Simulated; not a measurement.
# RbBr: band edges against volume, part 2 of 3

Wanted: the band edges of RbBr over a range of volumes.

DFT LDA, scalar-relativistic, plane waves, PAW.

So far, gap on the ground-state mesh (eV): step 2 (the cell as tabulated) 3.95; step 3 (V/V0 1.06) 3.82.

The database entry behind the starting cell differs from later determinations by our own check (about 0.5 % short), so it need not match the best structure at ambient conditions.

## (5) Curvature at the band edges, V/V0 1.06

The curvature is taken from levels at small steps around each extremum, in 13 directions and at two step lengths.

input.yaml reads:

```yaml
crystal:
  lattice:
    - [0.0, 3.4942131424, 3.4942131424]
    - [3.4942131424, 0.0, 3.4942131424]
    - [3.4942131424, 3.4942131424, 0.0]
  atoms:
    - { symbol: Rb, position: [0.0, 0.0, 0.0] }
    - { symbol: Br, position: [0.5, 0.5, 0.5] }
kpoints:
  mp_grid: { grid: [6, 6, 6] }
hamiltonian:
  xc: lda
scf:
  occupations: { method: gaussian, width: 0.01 }
  n_extra_bands: 8
output:
  eigenvalues: true
  eigenstates:
    kpoints:
      - [0.0, 0.0, 0.0]
      - [0.0, 0.00444897, 0.00444897]
      - [0.00444897, 0.0, 0.00444897]
      - [0.00444897, 0.00444897, 0.0]
      - [0.003145897, 0.003145897, 0.006291794]
      - [-0.003145897, 0.003145897, 0.0]
      - [0.003145897, 0.006291794, 0.003145897]
      - [-0.003145897, 0.0, 0.003145897]
      [... 98 more points cut here ...]
checkpoint:
  read: start.run
  write: ck
  compress: false
  write_wavefunctions: false
  write_every: 100000
```

Run with:

```sh
> dft run input.yaml --threads 4 --pin off --max-ram 8192MiB --backend cpu --events-out ev --progress --plain --runs-dir out
```

Numbers of over 12 decimals in the logs are rounded to 6 here.

What it wrote:

```text
[...]
Crystal: 2 atoms, lattice volume = 85.325 Å³
Basis set: ecut = 420 eV, 1687 PW (Γ)
Bands: 16, of which v1, the nominal top of the filled ones, is band 8 counted from 1 (7 counted from 0)
Symmetry: 48 space group operations
[...]
k-points: 16 of 216
[...]
SCF iter   2: F=-5868.053824 eV  HF=-5868.053824 eV  |F-HF|=2.03e-10  |Δ(HF+E_count)|=   4.16e-8  Δρ=7.81e-7  dr2=4.76e-10  ethr=6.62e-11  ⟨swp⟩=5.9  Hψ=1073  notcnv=0
SCF 1 converged in 2 iterations: F = -5868.053824 eV  dr2 = 4.76e-10
[...]
SCF converged after 2 iterations
Free energy (F): -5868.053824 eV
[...]
Internal energy: -5868.053824 eV  (E = F + TS)
E sigma→0 (E₀):  -5868.053824 eV
Fermi energy:    2.458045 eV
[...]
--- Band table (eV; the first three rows and the last of 16) ---
  k-point 0: bands = [... 4 lower, -7.9885, 0.5500, 0.5500, 0.5500, 4.3661, 7.5727, 7.5727, 7.5727, ... 4 higher]
  k-point 1: bands = [... 4 lower, -7.9820, 0.2503, 0.4646, 0.4646, 4.9916, 7.4026, 7.8848, 7.8848, ... 4 higher]
  k-point 2: bands = [... 4 lower, -7.9693, -0.2135, 0.3043, 0.3043, 6.2367, 7.4534, 8.7507, 8.7507, ... 4 higher]
  k-point 15: bands = [... 4 lower, -7.9967, 0.1267, 0.1587, 0.2835, 6.5669, 7.8527, 8.0815, 9.0202, ... 4 higher]
```

It took 1.3 s on 4 threads of Intel Xeon Platinum 8488C (Sapphire Rapids), shared host; peak memory 0.42 GiB.

This step gave:

```
gap                             : 3.816 eV
least direct gap at the extrema : 3.816 eV
```

Principal masses from central differences at 0.008 and 0.03 1/Å; none where several bands meet, where no mass tensor could be fitted or where the gap at the point is too small for a parabola. Band extrema:

```csv
band,point,k1,k2,k3,valleys in the zone,degeneracy,E - E_VBM (eV),direct gap there (eV),m1 (m_e),m2 (m_e),m3 (m_e),DOS mass of one valley (m_e),conductivity mass (m_e),non-parabolicity (1/eV)
conduction,Γ,0,0,0,1,1,3.816,3.816,0.364,0.364,0.364,0.364,0.364,-
valence,Γ,0,0,0,1,3,0,3.816,-,-,-,-,-,-
```

Cartesian directions of the cell. Directional masses, by row:

```csv
band,point,branch from the edge,offset from the edge (eV),m along 100 (m_e),m along 010 (m_e),m along 001 (m_e),m along 110 (m_e),m along 101 (m_e),m along 011 (m_e),m along 111 (m_e)
conduction,Γ,1,0,0.364,0.364,0.364,0.364,0.364,0.364,0.364
valence,Γ,1,0,5.29,5.29,5.29,5.26,5.26,5.26,2.69
valence,Γ,2,0,5.29,5.29,5.29,2.16,2.16,2.16,2.69
valence,Γ,3,0,0.556,0.556,0.556,0.658,0.658,0.658,0.699
```

Band alignment, in eV, zero at the valence-band maximum:

```csv
,energy (eV)
conduction Γ,3.82
valence Γ,0.00
valence Γ,0.00
valence Γ,0.00
```

At V/V0 = 1.06 the gap is 3.82 eV, from Γ to Γ.

## (6) Another volume, V/V0 1.03

The next volume of the series.

The cell differs from the one that the last finished run ended in (a 4.942 → 4.894 Å, b 4.942 → 4.894 Å, c 4.942 → 4.894 Å).

input.yaml reads:

```yaml
crystal:
  lattice:
    - [0.0, 3.4609328999, 3.4609328999]
    - [3.4609328999, 0.0, 3.4609328999]
    - [3.4609328999, 3.4609328999, 0.0]
  atoms:
    - { symbol: Rb, position: [0.0, 0.0, 0.0] }
    - { symbol: Br, position: [0.5, 0.5, 0.5] }
kpoints:
  mp_grid: { grid: [6, 6, 6] }
hamiltonian:
  xc: lda
scf:
  occupations: { method: gaussian, width: 0.02 }
output:
  forces: true
  stress: true
  eigenvalues: true
```

What it wrote:

```text
[...]
Crystal: 2 atoms, lattice volume = 82.910 Å³
Basis set: ecut = 420 eV, 1639 PW (Γ)
Bands: 12, of which v1, the nominal top of the filled ones, is band 8 counted from 1 (7 counted from 0)
Symmetry: 48 space group operations
[...]
k-points: 16 of 216
[...]
P = ⅓ Tr σ = -1.5467 GPa (-15.467 kbar)
--- Band table (eV; the first three rows and the last of 16) ---
  k-point 0: bands = [... 4 lower, -7.7474, 0.7322, 0.7322, 0.7322, 4.6128, 7.7656, 7.7656, 7.7656]
  k-point 1: bands = [... 4 lower, -7.7394, 0.4166, 0.6401, 0.6401, 5.2581, 7.5993, 8.0868, 8.0868]
  k-point 2: bands = [... 4 lower, -7.7235, -0.0701, 0.4679, 0.4679, 6.5176, 7.6866, 8.9795, 8.9795]
  k-point 15: bands = [... 4 lower, -7.7554, 0.3001, 0.3195, 0.4598, 6.7501, 8.1567, 8.3357, 9.3194]
[key lines of the parts left out:]
SCF converged after 6 iterations
Free energy (F): -5868.079132 eV
Fermi energy:    2.672579 eV
```

The job ended after 0.38 s (4 threads; peak memory 0.39 GiB).

The run ends at a pressure of -1.55 GPa.

## (7) Bands over the whole zone, V/V0 1.03

input.yaml, the sections that differ from step 6:

```yaml
kpoints:
  mp_grid: { grid: [6, 6, 6] }
  band_path:
    path:
      - [[0.0, 0.0, 0.0], [0.5, 0.0, 0.5], [0.625, 0.25, 0.625]]
      - [[0.375, 0.375, 0.75], [0.0, 0.0, 0.0], [0.5, 0.5, 0.5], [0.5, 0.25, 0.75], [0.5, 0.0, 0.5]]
    npoints: 8
scf:
  occupations: { method: gaussian, width: 0.01 }
  n_extra_bands: 8
output:
  eigenvalues: true
  boltztrap: { nscf_kmesh: [12, 12, 12] }
checkpoint:
  read: start.run
  write: ck
  compress: false
  write_wavefunctions: false
  write_every: 100000
# crystal, hamiltonian: as in step 6
```

What it wrote:

```text
[...]
Crystal: 2 atoms, lattice volume = 82.910 Å³
Basis set: ecut = 420 eV, 1639 PW (Γ)
Bands: 16, of which v1, the nominal top of the filled ones, is band 8 counted from 1 (7 counted from 0)
Symmetry: 48 space group operations
[...]
k-points: 16 of 216
[...]
--- Band table (eV; the first three rows and the last of 16) ---
  k-point 0: bands = [... 4 lower, -7.7474, 0.7322, 0.7322, 0.7322, 4.6128, 7.7656, 7.7656, 7.7656, ... 4 higher]
  k-point 1: bands = [... 4 lower, -7.7393, 0.4166, 0.6401, 0.6401, 5.2581, 7.5993, 8.0868, 8.0868, ... 4 higher]
  k-point 2: bands = [... 4 lower, -7.7235, -0.0701, 0.4679, 0.4679, 6.5176, 7.6866, 8.9795, 8.9795, ... 4 higher]
  k-point 15: bands = [... 4 lower, -7.7554, 0.3001, 0.3195, 0.4598, 6.7501, 8.1567, 8.3357, 9.3194, ... 4 higher]
[key lines of the parts left out:]
SCF converged after 2 iterations
Free energy (F): -5868.079132 eV
Fermi energy:    2.672544 eV
```

Elapsed: 1.1 s, on 4 threads; peak memory 0.39 GiB; 3.5 s of CPU time.

## (8) Effective masses, V/V0 1.03

input.yaml, the sections that differ from step 7:

```yaml
kpoints:
  mp_grid: { grid: [6, 6, 6] }
output:
  eigenvalues: true
  eigenstates:
    kpoints:
      - [0.0, 0.0, 0.0]
      - [0.0, 0.004406597, 0.004406597]
      - [0.004406597, 0.0, 0.004406597]
      - [0.004406597, 0.004406597, 0.0]
      - [0.003115934, 0.003115934, 0.006231869]
      - [-0.003115934, 0.003115934, 0.0]
      - [0.003115934, 0.006231869, 0.003115934]
      - [-0.003115934, 0.0, 0.003115934]
      [... 98 more points cut here ...]
# crystal, hamiltonian, scf, checkpoint: as in step 7
```

What it wrote:

```text
[...]
Crystal: 2 atoms, lattice volume = 82.910 Å³
Basis set: ecut = 420 eV, 1639 PW (Γ)
Bands: 16, of which v1, the nominal top of the filled ones, is band 8 counted from 1 (7 counted from 0)
Symmetry: 48 space group operations
[...]
k-points: 16 of 216
[...]
--- Band table (eV; the first three rows and the last of 16) ---
  k-point 0: bands = [... 4 lower, -7.7474, 0.7322, 0.7322, 0.7322, 4.6128, 7.7656, 7.7656, 7.7656, ... 4 higher]
  k-point 1: bands = [... 4 lower, -7.7393, 0.4166, 0.6401, 0.6401, 5.2581, 7.5993, 8.0868, 8.0868, ... 4 higher]
  k-point 2: bands = [... 4 lower, -7.7235, -0.0701, 0.4679, 0.4679, 6.5176, 7.6866, 8.9795, 8.9795, ... 4 higher]
  k-point 15: bands = [... 4 lower, -7.7554, 0.3001, 0.3195, 0.4598, 6.7501, 8.1567, 8.3357, 9.3194, ... 4 higher]
[key lines of the parts left out:]
SCF converged after 2 iterations
Free energy (F): -5868.079132 eV
Fermi energy:    2.672544 eV
```

The job ended after 1.5 s (4 threads; peak memory 0.41 GiB).

Principal masses from central differences at 0.008 and 0.03 1/Å; none where several bands meet, where no mass tensor could be fitted or where the gap at the point is too small for a parabola. Band extrema:

```csv
band,point,k1,k2,k3,valleys in the zone,degeneracy,E - E_VBM (eV),direct gap there (eV),m1 (m_e),m2 (m_e),m3 (m_e),DOS mass of one valley (m_e),conductivity mass (m_e),non-parabolicity (1/eV)
conduction,Γ,0,0,0,1,1,3.881,3.881,0.358,0.358,0.358,0.358,0.358,-
valence,Γ,0,0,0,1,3,0,3.881,-,-,-,-,-,-
```

At V/V0 = 1.03 the gap is 3.88 eV, from Γ to Γ, against 3.82 eV (Γ to Γ) at 1.06.

## (9) Another volume, V/V0 0.97

The next volume of the series.

The cell differs from the one that the last finished run ended in (a 4.894 → 4.798 Å, b 4.894 → 4.798 Å, c 4.894 → 4.798 Å).

input.yaml reads:

```yaml
crystal:
  lattice:
    - [0.0, 3.3923814715, 3.3923814715]
    - [3.3923814715, 0.0, 3.3923814715]
    - [3.3923814715, 3.3923814715, 0.0]
  atoms:
    - { symbol: Rb, position: [0.0, 0.0, 0.0] }
    - { symbol: Br, position: [0.5, 0.5, 0.5] }
kpoints:
  mp_grid: { grid: [6, 6, 6] }
hamiltonian:
  xc: lda
scf:
  occupations: { method: gaussian, width: 0.02 }
output:
  forces: true
  stress: true
  eigenvalues: true
```

What it wrote:

```text
[...]
Crystal: 2 atoms, lattice volume = 78.081 Å³
Basis set: ecut = 420 eV, 1471 PW (Γ)
Bands: 12, of which v1, the nominal top of the filled ones, is band 8 counted from 1 (7 counted from 0)
Symmetry: 48 space group operations
[...]
k-points: 16 of 216
[...]
P = ⅓ Tr σ = -0.8402 GPa (-8.402 kbar)
--- Band table (eV; the first three rows and the last of 16) ---
  k-point 0: bands = [... 4 lower, -7.2270, 1.1376, 1.1376, 1.1376, 5.1613, 8.1841, 8.1841, 8.1841]
  k-point 1: bands = [... 4 lower, -7.2149, 0.7865, 1.0298, 1.0298, 5.8490, 8.0267, 8.5251, 8.5251]
  k-point 2: bands = [... 4 lower, -7.1907, 0.2488, 0.8298, 0.8298, 7.1295, 8.2018, 9.4755, 9.4755]
  k-point 15: bands = [... 4 lower, -7.2344, 0.6765, 0.6905, 0.8547, 7.1480, 8.8210, 8.8867, 9.9711]
[key lines of the parts left out:]
SCF converged after 6 iterations
Free energy (F): -5868.115844 eV
Fermi energy:    3.149512 eV
```

Wall time 0.55 s (4 threads); peak memory 0.38 GiB; 1 s of CPU time.

The run ends at a pressure of -0.84 GPa.

## (10) Band mesh and path, V/V0 0.97

input.yaml, the sections that differ from step 9:

```yaml
kpoints:
  mp_grid: { grid: [6, 6, 6] }
  band_path:
    path:
      - [[0.0, 0.0, 0.0], [0.5, 0.0, 0.5], [0.625, 0.25, 0.625]]
      - [[0.375, 0.375, 0.75], [0.0, 0.0, 0.0], [0.5, 0.5, 0.5], [0.5, 0.25, 0.75], [0.5, 0.0, 0.5]]
    npoints: 8
scf:
  occupations: { method: gaussian, width: 0.01 }
  n_extra_bands: 8
output:
  eigenvalues: true
  boltztrap: { nscf_kmesh: [12, 12, 12] }
checkpoint:
  read: start.run
  write: ck
  compress: false
  write_wavefunctions: false
  write_every: 100000
# crystal, hamiltonian: as in step 9
```

What it wrote:

```text
[...]
Crystal: 2 atoms, lattice volume = 78.081 Å³
Basis set: ecut = 420 eV, 1471 PW (Γ)
Bands: 16, of which v1, the nominal top of the filled ones, is band 8 counted from 1 (7 counted from 0)
Symmetry: 48 space group operations
[...]
k-points: 16 of 216
[...]
--- Band table (eV; the first three rows and the last of 16) ---
  k-point 0: bands = [... 4 lower, -7.2270, 1.1376, 1.1376, 1.1376, 5.1613, 8.1841, 8.1841, 8.1841, ... 4 higher]
  k-point 1: bands = [... 4 lower, -7.2148, 0.7865, 1.0298, 1.0298, 5.8490, 8.0267, 8.5251, 8.5251, ... 4 higher]
  k-point 2: bands = [... 4 lower, -7.1907, 0.2488, 0.8298, 0.8298, 7.1295, 8.2018, 9.4755, 9.4755, ... 4 higher]
  k-point 15: bands = [... 4 lower, -7.2343, 0.6765, 0.6905, 0.8547, 7.1480, 8.8210, 8.8867, 9.9711, ... 4 higher]
[key lines of the parts left out:]
SCF converged after 2 iterations
Free energy (F): -5868.115844 eV
Fermi energy:    3.149474 eV
```

Elapsed: 1 s, on 4 threads; peak memory 0.36 GiB.

The electronic bands at the labelled points (eV, zero at the Fermi level of the run; v1 is the highest filled band, c1 the lowest empty one):

```csv
point,v3,v2,v1,c1,c2,c3,c4
Γ,-2.01,-2.01,-2.01,2.01,5.04,5.04,5.04
halfway,-2.69,-2.12,-2.12,3.44,3.92,6.48,6.58
X,-2.52,-2.18,-2.18,3.26,4.90,6.96,7.12
halfway,-2.50,-2.30,-2.22,3.48,5.18,6.58,7.18
U,-2.56,-2.45,-2.30,4.03,5.92,5.94,6.73
jump to K,-2.56,-2.45,-2.30,4.03,5.92,5.94,6.73
halfway,-2.78,-2.33,-2.18,3.77,4.69,5.84,6.62
Γ,-2.01,-2.01,-2.01,2.01,5.04,5.04,5.04
halfway,-2.65,-2.22,-2.22,3.35,4.88,5.79,5.79
L,-3.12,-2.41,-2.41,4.53,5.50,7.35,7.35
halfway,-2.87,-2.40,-2.38,4.69,5.16,6.71,6.85
W,-2.56,-2.39,-2.39,4.80,4.80,6.08,6.48
halfway,-2.48,-2.38,-2.25,3.69,5.39,6.19,7.03
X,-2.52,-2.18,-2.18,3.26,4.90,6.96,7.12
```

The electronic bands as a text plot (rows in eV, shown from -3.1 to 6.0 only):

```
    5.8 |+   +           ++     +     ++    +              ++
    5.4 |  ++           +  +     ++++      +    ++++++      ++
    5.1 |++          +++    ++     ++++++++ ++++      +++  +  +++
    4.7 |  ++      ++      ++++++++++      +     ++++++++++
    4.3 |    +    +           ++               ++          ++
    3.9 |     ++++       ++     +            ++
    3.5 |     +++++    ++                   +                +++
    3.2 |          ++++          ++                             +
    2.8 |    +                     ++      +
    2.4 |  ++                            ++
    2.0 |++                          ++++
    1.6 |
    1.3 |
    0.9 |
    0.5 |
    0.1 |
   -0.3 |
   -0.7 |
   -1.0 |
   -1.4 |
   -1.8 |
   -2.2 |****************** ********************           ******
   -2.6 |    ******************* **        **   *****************
   -2.9 |                  ******            ***********
         Γ           X  U|K            Γ         L        W     X
```

The path shows a direct gap of 4.02 eV (valence top at Γ, conduction bottom at Γ).

## (11) Curvature at the band edges, V/V0 0.97

input.yaml, the sections that differ from step 10:

```yaml
kpoints:
  mp_grid: { grid: [6, 6, 6] }
output:
  eigenvalues: true
  eigenstates:
    kpoints:
      - [0.0, 0.0, 0.0]
      - [0.0, 0.004319314, 0.004319314]
      - [0.004319314, 0.0, 0.004319314]
      - [0.004319314, 0.004319314, 0.0]
      - [0.003054216, 0.003054216, 0.006108433]
      - [-0.003054216, 0.003054216, 0.0]
      - [0.003054216, 0.006108433, 0.003054216]
      - [-0.003054216, 0.0, 0.003054216]
      [... 98 more points cut here ...]
# crystal, hamiltonian, scf, checkpoint: as in step 10
```

What it wrote:

```text
[...]
Crystal: 2 atoms, lattice volume = 78.081 Å³
Basis set: ecut = 420 eV, 1471 PW (Γ)
Bands: 16, of which v1, the nominal top of the filled ones, is band 8 counted from 1 (7 counted from 0)
Symmetry: 48 space group operations
[...]
k-points: 16 of 216
[...]
--- Band table (eV; the first three rows and the last of 16) ---
  k-point 0: bands = [... 4 lower, -7.2270, 1.1376, 1.1376, 1.1376, 5.1613, 8.1841, 8.1841, 8.1841, ... 4 higher]
  k-point 1: bands = [... 4 lower, -7.2148, 0.7865, 1.0298, 1.0298, 5.8490, 8.0267, 8.5251, 8.5251, ... 4 higher]
  k-point 2: bands = [... 4 lower, -7.1907, 0.2488, 0.8298, 0.8298, 7.1295, 8.2018, 9.4755, 9.4755, ... 4 higher]
  k-point 15: bands = [... 4 lower, -7.2343, 0.6765, 0.6905, 0.8547, 7.1480, 8.8210, 8.8867, 9.9711, ... 4 higher]
[key lines of the parts left out:]
SCF converged after 2 iterations
Free energy (F): -5868.115844 eV
Fermi energy:    3.149474 eV
```

Elapsed: 1.3 s, on 4 threads; peak memory 0.41 GiB; 4.5 s of CPU time.

Principal masses from central differences at 0.008 and 0.03 1/Å; none where several bands meet, where no mass tensor could be fitted or where the gap at the point is too small for a parabola. Band extrema:

```csv
band,point,k1,k2,k3,valleys in the zone,degeneracy,E - E_VBM (eV),direct gap there (eV),m1 (m_e),m2 (m_e),m3 (m_e),DOS mass of one valley (m_e),conductivity mass (m_e),non-parabolicity (1/eV)
conduction,Γ,0,0,0,1,1,4.024,4.024,0.346,0.346,0.346,0.346,0.346,-
valence,Γ,0,0,0,1,3,0,4.024,-,-,-,-,-,-
```

At V/V0 = 0.97 the gap is 4.02 eV, from Γ to Γ, against 3.88 eV (Γ to Γ) at 1.03.

## (12) Another volume, V/V0 0.94

The next volume of the series.

The cell differs from the one that the last finished run ended in (a 4.798 → 4.748 Å, b 4.798 → 4.748 Å, c 4.798 → 4.748 Å).

input.yaml reads:

```yaml
crystal:
  lattice:
    - [0.0, 3.3570415946, 3.3570415946]
    - [3.3570415946, 0.0, 3.3570415946]
    - [3.3570415946, 3.3570415946, 0.0]
  atoms:
    - { symbol: Rb, position: [0.0, 0.0, 0.0] }
    - { symbol: Br, position: [0.5, 0.5, 0.5] }
kpoints:
  mp_grid: { grid: [6, 6, 6] }
hamiltonian:
  xc: lda
scf:
  occupations: { method: gaussian, width: 0.02 }
output:
  forces: true
  stress: true
  eigenvalues: true
```

What it wrote:

```text
[...]
Crystal: 2 atoms, lattice volume = 75.666 Å³
Basis set: ecut = 420 eV, 1459 PW (Γ)
Bands: 12, of which v1, the nominal top of the filled ones, is band 8 counted from 1 (7 counted from 0)
Symmetry: 48 space group operations
[...]
k-points: 16 of 216
[...]
P = ⅓ Tr σ = -0.3632 GPa (-3.632 kbar)
--- Band table (eV; the first three rows and the last of 16) ---
  k-point 0: bands = [... 4 lower, -6.9457, 1.3635, 1.3635, 1.3635, 5.4669, 8.4116, 8.4116, 8.4116]
  k-point 1: bands = [... 4 lower, -6.9307, 0.9926, 1.2464, 1.2464, 6.1775, 8.2595, 8.7634, 8.7634]
  k-point 2: bands = [... 4 lower, -6.9011, 0.4264, 1.0303, 1.0303, 7.4621, 8.4885, 9.7450, 9.7450]
  k-point 15: bands = [... 4 lower, -6.9523, 0.8752, 0.9109, 1.0765, 7.3647, 9.1847, 9.1859, 10.3269]
[key lines of the parts left out:]
SCF converged after 6 iterations
Free energy (F): -5868.125035 eV
Fermi energy:    3.415232 eV
```

It took 0.37 s on 4 threads; peak memory 0.36 GiB.

The run ends at a pressure of -0.36 GPa.

[end of part 2 of 3]

[Launcher and loader lines and one remark on files are left out of these logs.]

[Logs are printed without paths, hosts, clocks, repeated set-up lines and the standing remarks that a program may print on its own settings, such as how far it seeks lower states.]

[Hosts, paths, dates, database ids (printed as entryN), source tags and the programs' standing remarks are cut or masked in the printed files.]
